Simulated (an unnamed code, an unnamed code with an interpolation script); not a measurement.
# KRb2InF6 (Fm-3m): quasiparticle bands by Wannier interpolation

Wanted: quasiparticle gap and band widths of KRb2InF6 (Fm-3m) over the whole zone.

Calculated with the unnamed code; LDA, Wannier functions and G0W0, plane waves, PAW.

### Step 1. Starting point

It takes space group Fm-3m (No. 225, cubic). The conventional cell has a = 9.091 Å, b = 9.091 Å, c = 9.091 Å, α = 90.00°, β = 90.00°, γ = 90.00°. Nearest to K lie 6 F at 2.47 Å. Nearest to Rb lie 12 F at 3.22 Å. In has 6 F at 2.07 Å nearest. Nearest to F lie 1 In at 2.07 Å and 1 K at 2.47 Å and 4 Rb at 3.22 Å. Farther neighbours and most contacts between anions are not listed.

The cell and positions come from the Crystallography Open Database and are kept as given unless a step says otherwise.

### Step 2. LDA bands

The cheap functional maps the bands first; the places of the edges decide which points the dearer methods must see.

This step: DFT, LDA, plane waves, PAW; PAW set soft_1.

File input.yaml:

```yaml
crystal:
  lattice:
    - [0.0, 4.545515, 4.545515]
    - [4.545515, 0.0, 4.545515]
    - [4.545515, 4.545515, 0.0]
  atoms:
    - { symbol: K, position: [0.5, 0.5, 0.5] }
    - { symbol: Rb, position: [0.25, 0.25, 0.25] }
    - { symbol: Rb, position: [0.75, 0.75, 0.75] }
    - { symbol: In, position: [0.0, 0.0, 0.0] }
    - { symbol: F, position: [0.228, 0.228, 0.772] }
    - { symbol: F, position: [0.772, 0.772, 0.228] }
    - { symbol: F, position: [0.772, 0.228, 0.228] }
    - { symbol: F, position: [0.228, 0.772, 0.772] }
    - { symbol: F, position: [0.228, 0.772, 0.228] }
    - { symbol: F, position: [0.772, 0.228, 0.772] }
kpoints:
  mp_grid: { grid: [4, 4, 4] }
  band_path:
    path:
      - [[0.0, 0.0, 0.0], [0.5, 0.0, 0.5], [0.625, 0.25, 0.625]]
      - [[0.375, 0.375, 0.75], [0.0, 0.0, 0.0], [0.5, 0.5, 0.5], [0.5, 0.25, 0.75], [0.5, 0.0, 0.5]]
    npoints: 10
hamiltonian:
  xc: lda
  pseudopotentials: { kind: paw, paw: { folder: soft_1 }, xc_functional: pbe }
scf:
  occupations: { method: fermi_dirac, width: 0.02 }
  n_extra_bands: 99
output:
  eigenvalues: true
  forces: true
  stress: true
  fatbands: true
  write_density: true
  write_potential: true
  elf: true
  volumetric_format: npy
```

The run is started by

```bash
$ dft run input.yaml --threads 2 --pin off --max-ram 92160MiB --backend cuda --events-out ev --progress --plain --runs-dir out --devices 1 --max-vram 13GiB
```

Numbers of over 12 decimals in the logs are rounded to 6 here.

Log:

```text
scf.n_extra_bands = 99 over 41 filled bands (N_el = 82.0): the run solves 140 bands
GPUs: using 1 of 1 available (devices: 1).
Engine: dft, x86_64-unknown-linux-gnu
Pseudopotentials: kind: paw
Pseudopotential: K, paw, valence charge 9, recommended cutoff 420 eV (normal), soft_1/K.paw
Pseudopotential: Rb, paw, valence charge 9, recommended cutoff 420 eV (normal), soft_1/Rb.paw
Pseudopotential: In, paw, valence charge 13, recommended cutoff 420 eV (normal), soft_1/In.paw
Pseudopotential: F, paw, valence charge 7, recommended cutoff 420 eV (normal), soft_1/F.paw
Functional definition: SPW92
  exchange = slater_x
  correlation = pw_c
device memory: the entry about to start is reckoned to put 4.4 GiB on a device that reports 48.4 GiB free (of which the cap on the GPU budget leaves the run 13.0 GiB)
GPU FFT provider: cuFFT
GPU libraries: cuBLAS 13.8.2, cuFFT 12.4.0, cuSOLVER 12.3.4
Crystal: 10 atoms, lattice volume = 187.836 Å³
Basis set: ecut = 420 eV, 3695 PW (Γ)
Bands: 140, of which v1, the nominal top of the filled ones, is band 41 counted from 1 (40 counted from 0)
Symmetry: 48 space group operations
Space group: Fm-3m (ITA 225), of the structure as read, at distance tolerance 5.7e-5 Å
k-points: 8 of 64
Non-local potential: K, projectors of the file, l = 0: 3, l = 1: 2, l = 2: 2
Non-local potential: Rb, projectors of the file, l = 0: 3, l = 1: 2, l = 2: 2
Non-local potential: In, projectors of the file, l = 0: 2, l = 1: 2, l = 2: 2, l = 3: 1
Non-local potential: F, projectors of the file, l = 0: 2, l = 1: 2, l = 2: 1
PAW form: soft (Blöchl's): semilocal exchange-correlation on the pseudo side does not see the compensation charge
PAW frozen core: K, regenerated for the run's functional, and the local potential with it (the file was generated under x = pbe(κ = 0.804, μ = 0.219515), c = pbe(β = 0.066725))
PAW frozen core: Rb, regenerated for the run's functional, and the local potential with it (the file was generated under x = pbe(κ = 0.804, μ = 0.219515), c = pbe(β = 0.066725))
PAW frozen core: In, regenerated for the run's functional, and the local potential with it (the file was generated under x = pbe(κ = 0.804, μ = 0.219515), c = pbe(β = 0.066725))
PAW frozen core: F, regenerated for the run's functional, and the local potential with it (the file was generated under x = pbe(κ = 0.804, μ = 0.219515), c = pbe(β = 0.066725))
PAW one-centre angular grid: K, 110 points (default); XC on 64 Gauss nodes
PAW one-centre angular grid: Rb, 110 points (default); XC on 64 Gauss nodes
PAW one-centre angular grid: In, 590 points (default); XC on 64 Gauss nodes
PAW one-centre angular grid: F, 110 points (default); XC on 64 Gauss nodes
Initial density: superposition of atomic densities (chi_scale 0.1, normalization cell, long waves kept (reshape's long-wave potential 0.02 eV rms))
Initial wavefunctions: pseudopotential atomic-orbital guess
GPU buffer pool allocated for 91125 grid points (all kernels)
GPU transforms: local potential and band sums: pruned to the plane-wave sphere, on 45×45×45
Functional: x = slater, c = lda
SCF iter   1: F=—  HF=-18079.782753 eV  |F-HF|=—  |Δ(HF+E_count)|=         —  Δρ=1.55e-1  dr2=3.91e1  ethr=3.10e-3  ⟨swp⟩=6.0  Hψ=5861  notcnv=0  defer=407
preconditioner: auto → Resta (q_TF=auto, 2.376 Å⁻¹)  ε∞=1.7  [insulator: Δε(μ)=2.565 eV  Ē_g=28.910 eV  σ=0.020 eV  W_gap=1.00  n_scr=50 (ndim 8)  ℏωp=23.6 eV  f_vac=0.000  D(μ)=0.00/eV (n_scr^D=0)  ε∞_Penn≈1.7]
SCF iter   2: F=—  HF=-18070.383832 eV  |F-HF|=—  |Δ(HF+E_count)|=    9.40e0  Δρ=5.44e-2  dr2=6.54e0  ethr=3.10e-3  ⟨swp⟩=2.0  Hψ=1660  notcnv=0  defer=748
SCF iter   3: F=—  HF=-18068.292775 eV  |F-HF|=—  |Δ(HF+E_count)|=    2.09e0  Δρ=1.11e-2  dr2=3.96e-1  ethr=3.10e-3  ⟨swp⟩=3.8  Hψ=847  notcnv=0  defer=748
SCF iter   4: F=—  HF=-18068.120066 eV  |F-HF|=—  |Δ(HF+E_count)|=   1.73e-1  Δρ=1.52e-3  dr2=3.87e-3  ethr=4.83e-4  ⟨swp⟩=2.6  Hψ=1342  notcnv=0  defer=743
SCF iter   5: F=—  HF=-18068.119549 eV  |F-HF|=—  |Δ(HF+E_count)|=   5.17e-4  Δρ=3.02e-4  dr2=2.15e-4  ethr=4.71e-6  ⟨swp⟩=2.0  Hψ=1644  notcnv=0  defer=743
SCF iter   6: F=—  HF=-18068.119621 eV  |F-HF|=—  |Δ(HF+E_count)|=   7.15e-5  Δρ=8.76e-5  dr2=1.47e-5  ethr=2.62e-7  ⟨swp⟩=2.0  Hψ=626  notcnv=0  defer=743
SCF iter   7: F=—  HF=-18068.119868 eV  |F-HF|=—  |Δ(HF+E_count)|=   2.47e-4  Δρ=2.03e-5  dr2=5.72e-7  ethr=1.79e-8  ⟨swp⟩=2.0  Hψ=631  notcnv=0  defer=743
SCF iter   8: F=-18068.119868 eV  HF=-18068.119868 eV  |F-HF|=3.25e-9  |Δ(HF+E_count)|=   1.20e-7  Δρ=2.58e-6  dr2=1.07e-8  ethr=1.22e-10  ⟨swp⟩=19.1  Hψ=11770  notcnv=0
SCF 1 converged in 8 iterations: F = -18068.119868 eV  dr2 = 1.07e-8
[...]
device memory: the entry about to start is reckoned to put 3.3 GiB on a device that reports 48.4 GiB free (of which the cap on the GPU budget leaves the run 13.0 GiB)
NSCF: frozen V_eff on 62 k-points
SCF converged after 8 iterations
Free energy (F): -18068.119868 eV
Harris-Foulkes:  -18068.119868 eV  (|F-HF|=3.25e-9)
Internal energy: -18068.119868 eV  (E = F + TS)
E sigma→0 (E₀):  -18068.119868 eV
Fermi energy:    3.859260 eV
--- Per-component energies (eV) ---
  E_band       = -539.812405
  E_kinetic    = 2016.974676
  E_local      = -7076.260723  (includes V_loc(G=0)·N_el)
  E_nonlocal   = 1267.606394
  E_hartree    = 2596.256278
  E_xc         = -970.730122
  E_vxc        = -1095.774763  (∫ρ·V_xc dr)
  E_paw        = -11023.947237  (= ΣΔE_a)
  E_vpaw       = -844.880722  (= ΣTr[D̂ρ^β])
  E_aug_tail   = 0.004499  (compensation charges beyond the density's cutoff)
  E_ewald      = -4879.787696
  E_core_change = 1.764063  (= ΣΔE_core)
  E_smearing   = -0.000000  (= −TS)
  E_closure    = 0.000000  (closes the sum)
  Σ components = -18068.119868   (vs F -18068.119868, Δ=0.00e0)
--- Forces (eV/Å), atoms counted from 1 ---
  atom   1  K      0.00000000    -0.00000000     0.00000000
  atom   2  Rb    -0.00000000     0.00000000    -0.00000000
  atom   3  Rb     0.00000000     0.00000000    -0.00000000
  atom   4  In     0.00000000    -0.00000000    -0.00000000
  atom   5  F      0.00000000    -0.00000000    -0.13763084
  atom   6  F      0.00000000    -0.00000000     0.13763084
  atom   7  F     -0.13763084     0.00000000    -0.00000000
  atom   8  F      0.13763084    -0.00000000    -0.00000000
  atom   9  F     -0.00000000    -0.13763084    -0.00000000
  atom  10  F      0.00000000     0.13763084     0.00000000
  max |Σ_I F_I| component: 8.34e-17 eV/Å
--- Stress (GPa, compression-positive) ---
       -2.697136       0.000000       0.000000
        0.000000      -2.697136       0.000000
       -0.000000      -0.000000      -2.697136
  P = ⅓ Tr σ = -2.6971 GPa (-26.971 kbar)
--- Band table (eV; the first three rows and the last of 8) ---
  k-point 0: bands = [... 37 lower, 0.9074, 1.0930, 1.0930, 1.0930, 6.4497, 10.0177, 10.0177, 10.2629, ... 95 higher]
  k-point 1: bands = [... 37 lower, 1.0200, 1.0505, 1.0927, 1.0927, 7.0204, 9.7182, 10.3143, 10.3143, ... 95 higher]
  k-point 2: bands = [... 37 lower, 0.9481, 0.9944, 1.2099, 1.2099, 7.8588, 9.1051, 10.8038, 10.8038, ... 95 higher]
  k-point 7: bands = [... 37 lower, 0.7987, 0.9803, 0.9803, 1.1077, 8.0535, 9.7143, 9.7143, 10.5093, ... 95 higher]
```

The job ended after 11 s (1 × NVIDIA H100 80GB HBM3 (shared by 6 runs) with 2 threads of AMD EPYC 7R13 (Zen 3), shared host; peak memory 1.1 GiB; 18 s of CPU time).

Reading the cycles: dr2 is the Hartree energy of the density residual (eV), the measure of convergence; HF is the Harris–Foulkes estimate of the energy, which meets the free energy F at convergence.

Numbers from this step:

```
pressure             : -2.697 GPa
filled bands         : 41
gap                  : 5.240 eV
valence top at       : L
conduction bottom at : Γ
least direct gap     : 5.357 eV
```

The gap is indirect, with the least direct gap 0.12 eV higher.

Valence density in the ac plane of the conventional cell at fractional y = 0.000, with atoms of K and In and F within 0.2 Å of it. It is the smooth field of the valence electrons, not physical close to the nuclei.

Ten even steps from '0' (0 e/Å³) to '9' (12 e/Å³), each cell a mean:
```
6300265100023210003730025
2100011000011100000100001
0000000000000000000000000
1000000000000000000000001
6200000000001000000000014
9300000000026410000000017
3100000000039610000000002
0000000000013200000000000
0000000000000000000000000
0000000000000000000000000
2100002210024310013100012
3200028820147620159400013
3200016610036510047300013
1000001100012100001000001
0000000000000000000000000
0000000000001100000000000
1000000000026410000000000
6200000000039610000000014
9300000000013200000000017
3100000000000000000000002
0000000000000000000000000
0000000000000000000000000
4200132000012200001310013
7410288200023310004951026
```
Columns run along a (9.1 Å), rows up along c (9.1 Å), edges of the conventional cell, whose origin can differ from the input's. Atoms in or near the plane, at fractional coordinates: K at (0.50, 0.00), K at (0.00, 0.50), In at (0.00, 0.00), In at (0.50, 0.50), F at (0.00, 0.23), F at (0.50, 0.73), F at (0.50, 0.27), F at (0.00, 0.77), F at (0.23, 0.00), F at (0.73, 0.50), F at (0.77, 0.00), F at (0.27, 0.50).

ELF in the ac plane of the conventional cell at fractional y = 0.000, with atoms of K and In and F within 0.2 Å of it. It is the smooth field of the valence electrons, not physical close to the nuclei.

Values, 13 rows by 16 columns, each cell a mean:
```
0.08 0.16 0.46 0.73 0.76 0.28 0.46 0.82 0.82 0.66 0.16 0.69 0.74 0.62 0.17 0.11
0.34 0.19 0.12 0.35 0.34 0.07 0.09 0.29 0.32 0.15 0.04 0.27 0.39 0.17 0.13 0.31
0.69 0.64 0.15 0.02 0.01 0.04 0.35 0.63 0.65 0.47 0.11 0.01 0.02 0.07 0.50 0.74
0.73 0.60 0.15 0.01 0.01 0.08 0.56 0.74 0.68 0.69 0.18 0.01 0.01 0.07 0.48 0.73
0.25 0.12 0.02 0.14 0.23 0.10 0.21 0.46 0.49 0.29 0.07 0.20 0.20 0.04 0.07 0.22
0.80 0.56 0.12 0.63 0.74 0.54 0.15 0.14 0.12 0.14 0.38 0.73 0.71 0.23 0.37 0.78
0.75 0.74 0.20 0.73 0.66 0.67 0.19 0.05 0.02 0.15 0.53 0.67 0.75 0.33 0.54 0.80
0.69 0.42 0.09 0.53 0.68 0.43 0.12 0.16 0.16 0.13 0.30 0.65 0.63 0.17 0.28 0.65
0.32 0.19 0.04 0.07 0.11 0.05 0.30 0.60 0.62 0.43 0.09 0.10 0.09 0.02 0.12 0.30
0.72 0.67 0.18 0.01 0.00 0.09 0.58 0.75 0.70 0.70 0.20 0.01 0.00 0.08 0.55 0.76
0.70 0.55 0.11 0.04 0.04 0.03 0.24 0.47 0.50 0.32 0.06 0.02 0.04 0.06 0.42 0.70
0.23 0.14 0.19 0.51 0.49 0.12 0.16 0.45 0.49 0.27 0.06 0.39 0.55 0.30 0.11 0.22
0.05 0.15 0.51 0.70 0.75 0.31 0.51 0.82 0.78 0.71 0.18 0.73 0.69 0.66 0.19 0.08
```
Columns run along a (9.1 Å), rows up along c (9.1 Å), edges of the conventional cell, whose origin can differ from the input's. Atoms in or near the plane, at fractional coordinates: K at (0.50, 0.00), K at (0.00, 0.50), In at (0.00, 0.00), In at (0.50, 0.50), F at (0.00, 0.23), F at (0.50, 0.73), F at (0.50, 0.27), F at (0.00, 0.77), F at (0.23, 0.00), F at (0.73, 0.50), F at (0.77, 0.00), F at (0.27, 0.50).

### Step 3. Wannier functions (F:2p In:5s In:5p K:4s Rb:5s) on 8×8×8

Localised functions give a small Hamiltonian that interpolates between mesh points at no cost.

This step: maximally localised Wannier functions, LDA, plane waves, PAW; PAW set soft_1.

input.yaml, the sections that differ from step 2:

```yaml
kpoints:
  mp_grid: { grid: [4, 4, 4] }
scf:
  occupations: { method: fixed }
  n_extra_bands: 99
output:
  wannier:
    kmesh: [8, 8, 8]
    projections:
      - { species: F, l: p, shell: 2 }
      - { species: In, l: s, shell: 5 }
      - { species: In, l: p, shell: 5 }
      - { species: K, l: s, shell: 4 }
      - { species: Rb, l: s, shell: 5 }
    minimise: true
    write_hr: true
    seedname: w
    conv_tol: 1.0e-06
    max_iter: 20000
    stability_check: false
    disentanglement:
      window: [-1.11, 31.95]
      frozen_window: [-1.11, 9.95]
      conv_tol: 1.0e-08
# crystal, hamiltonian: as in step 2
```

Log:

```text
[...]
GPUs: using 1 of 1 available (devices: 1).
[...]
GPU FFT provider: cuFFT
GPU libraries: cuBLAS 13.8.2, cuFFT 12.4.0, cuSOLVER 12.3.4
Crystal: 10 atoms, lattice volume = 187.836 Å³
Basis set: ecut = 420 eV, 3695 PW (Γ)
Bands: 140, of which v1, the nominal top of the filled ones, is band 41 counted from 1 (40 counted from 0)
Symmetry: 48 space group operations
[...]
k-points: 8 of 64
[...]
GPU buffer pool allocated for 91125 grid points (all kernels)
[...]
SCF iter   1: F=—  HF=-18079.782846 eV  |F-HF|=—  |Δ(HF+E_count)|=         —  Δρ=1.55e-1  dr2=3.91e1  ethr=3.10e-3  ⟨swp⟩=4.4  Hψ=4073  notcnv=0  defer=740
[...]
SCF iter   9: F=-18068.119868 eV  HF=-18068.119868 eV  |F-HF|=2.69e-9  |Δ(HF+E_count)|=   2.54e-8  Δρ=1.52e-6  dr2=5.49e-9  ethr=7.56e-11  ⟨swp⟩=1.0  Hψ=1798  notcnv=0
SCF 1 converged in 9 iterations: F = -18068.119868 eV  dr2 = 5.49e-9
[...]
NSCF: frozen V_eff on 8 k-points
the band table was solved once the SCF had ended and its energy, with any forces and stress, was formed, with the checks that follow a solve (4089 applications of the Hamiltonian). They found nothing against the state; the energy, forces and stress were not computed again (output.eigenvalues in the input reference)
[...]
the Wannier pass solved 32 of the 512 points of its mesh, and has the states at the others by symmetry: states obtained by the crystal's operations at points that were solved too leave a residual of 3.99e-13 eV (read by the count's bands and the next), within 5.56e-6 eV
SCF converged after 9 iterations
Free energy (F): -18068.119868 eV
[...]
Internal energy: -18068.119868 eV  (E = F + TS)
E sigma→0 (E₀):  -18068.119868 eV
Fermi energy:    1.209837 eV
[...]
--- Band table (eV; the first three rows and the last of 8) ---
  k-point 0: bands = [... 37 lower, 0.9073, 1.0929, 1.0929, 1.0929, 6.4496, 10.0176, 10.0176, 10.2629, ... 95 higher]
  k-point 1: bands = [... 37 lower, 1.0199, 1.0504, 1.0926, 1.0926, 7.0204, 9.7182, 10.3142, 10.3142, ... 95 higher]
  k-point 2: bands = [... 37 lower, 0.9480, 0.9943, 1.2098, 1.2098, 7.8587, 9.1050, 10.8037, 10.8037, ... 95 higher]
  k-point 7: bands = [... 37 lower, 0.7986, 0.9802, 0.9802, 1.1076, 8.0534, 9.7142, 9.7142, 10.5092, ... 95 higher]
Wannier search: line search 1 of at most 20000: gauge-dependent spread (as the search counts it) 13.6617947 Å², largest recent change 4.1e0 Å² against conv_tol 1.0e-6 Å², 0 stops escaped
[...]
```

Wall time 63 s (1 × NVIDIA H100 80GB HBM3 (shared by 6 runs) with 2 threads); peak memory 2.9 GiB; 70 s of CPU time.

Numbers from this step:

```
gauge-invariant spread     : 44.11 Å²
diagonal spread            : 0.02823 Å²
off-diagonal spread        : 4.874 Å²
total spread               : 49.01 Å²
least projectability       : 3.81e-5
localisation steps         : 141
disentanglement steps      : 417
r.m.s. interpolation error : 0.003585 eV
r.m.s. error near the gap  : 0.003622 eV
```

Near the gap the model misses directly solved bands by 3.6 meV r.m.s. and by 68 meV at most in the window tested. This tests the starting bands, not the corrections carried with them.

Wannier functions, by row:

```tsv
function	x (Å)	y (Å)	z (Å)	spread (Å²)	nearest atom	distance (Å)
1	4.546	4.546	1.857	1.788	F5	0.216
2	4.546	4.546	2.064	0.693	F5	0.009
3	4.546	4.546	2.064	0.693	F5	0.009
4	4.546	4.546	7.234	1.788	F6	0.216
5	4.546	4.546	7.027	0.693	F6	0.009
6	4.546	4.546	7.027	0.693	F6	0.009
7	2.064	4.546	4.546	0.693	F7	0.009
8	1.857	4.546	4.546	1.788	F7	0.216
9	2.064	4.546	4.546	0.693	F7	0.009
10	7.027	4.546	4.546	0.693	F8	0.009
11	7.234	4.546	4.546	1.788	F8	0.216
12	7.027	4.546	4.546	0.693	F8	0.009
13	4.546	2.064	4.546	0.693	F9	0.009
14	4.546	2.064	4.546	0.693	F9	0.009
15	4.546	1.857	4.546	1.788	F9	0.216
16	4.546	7.027	4.546	0.693	F10	0.009
17	4.546	7.027	4.546	0.693	F10	0.009
18	4.546	7.234	4.546	1.788	F10	0.216
19	0	0	0	5.321	In4	0
20	0	0	0	3.283	In4	0
21	0	0	0	3.283	In4	0
22	0	0	0	3.283	In4	0
23	4.546	4.546	4.546	3.442	K1	0
24	2.273	2.273	2.273	5.676	Rb2	0
25	6.818	6.818	6.818	5.676	Rb3	0
```

Frozen up to 8.74 eV; above it the model need not follow the bands. Electronic bands along the path, in eV, zero at the valence-band top:

```tsv
point	band 38	band 39	band 40	band 41	band 42	band 43	band 44	band 45
Γ	-0.30	-0.12	-0.12	-0.12	5.24	9.17	10.78	10.78
halfway	-0.24	-0.24	-0.14	-0.12	5.95	8.33	11.30	11.30
X	-0.40	-0.40	-0.30	-0.13	6.75	7.96	10.04	11.65
halfway	-0.39	-0.38	-0.24	-0.14	6.78	8.05	9.54	11.62
U	-0.34	-0.33	-0.18	-0.13	6.81	8.25	8.70	11.56
jump to K	-0.34	-0.33	-0.18	-0.13	6.81	8.25	8.70	11.56
halfway	-0.23	-0.20	-0.17	-0.03	6.04	8.43	10.22	11.15
Γ	-0.30	-0.12	-0.12	-0.12	5.24	9.17	10.78	10.78
halfway	-0.19	-0.16	-0.12	-0.12	5.81	8.51	10.95	11.07
L	-0.26	-0.22	0.00	0.00	6.65	7.90	10.15	11.32
halfway	-0.24	-0.23	-0.18	-0.05	6.74	8.16	9.00	11.34
W	-0.41	-0.23	-0.23	-0.10	6.84	8.50	8.50	10.91
halfway	-0.41	-0.34	-0.19	-0.15	6.80	8.11	9.22	11.24
X	-0.40	-0.40	-0.30	-0.13	6.75	7.96	10.04	11.65
```

The same for Kohn-Sham, solved directly:

```tsv
point	band 38	band 39	band 40	band 41	band 42	band 43	band 44	band 45
Γ	-0.30	-0.12	-0.12	-0.12	5.24	8.81	8.81	9.05
X	-0.40	-0.40	-0.30	-0.13	6.75	7.96	9.16	9.37
U	-0.34	-0.33	-0.18	-0.13	6.81	8.25	8.70	9.43
K	-0.34	-0.33	-0.18	-0.13	6.81	8.25	8.70	9.43
Γ	-0.30	-0.12	-0.12	-0.12	5.24	8.81	8.81	9.05
L	-0.26	-0.22	0.00	0.00	6.65	7.90	9.59	9.59
W	-0.41	-0.23	-0.23	-0.10	6.84	8.50	8.50	9.30
X	-0.40	-0.40	-0.30	-0.13	6.75	7.96	9.16	9.37
```

(Part 1 of 2 ends here.)

[Paths, hosts, dates, memory and timing lines, banners, echoed tables and standing remarks are left out of the program output.]

[Logs are printed without paths, hosts, clocks, repeated set-up lines and the standing remarks that a program may print on its own settings, such as how far it seeks lower states.]

[Runs of the session that timed out or met a known fault of the program may be left out.]

[Hosts, paths, dates, database ids (printed as entryN), source tags and the programs' standing remarks are cut or masked in the printed files.]
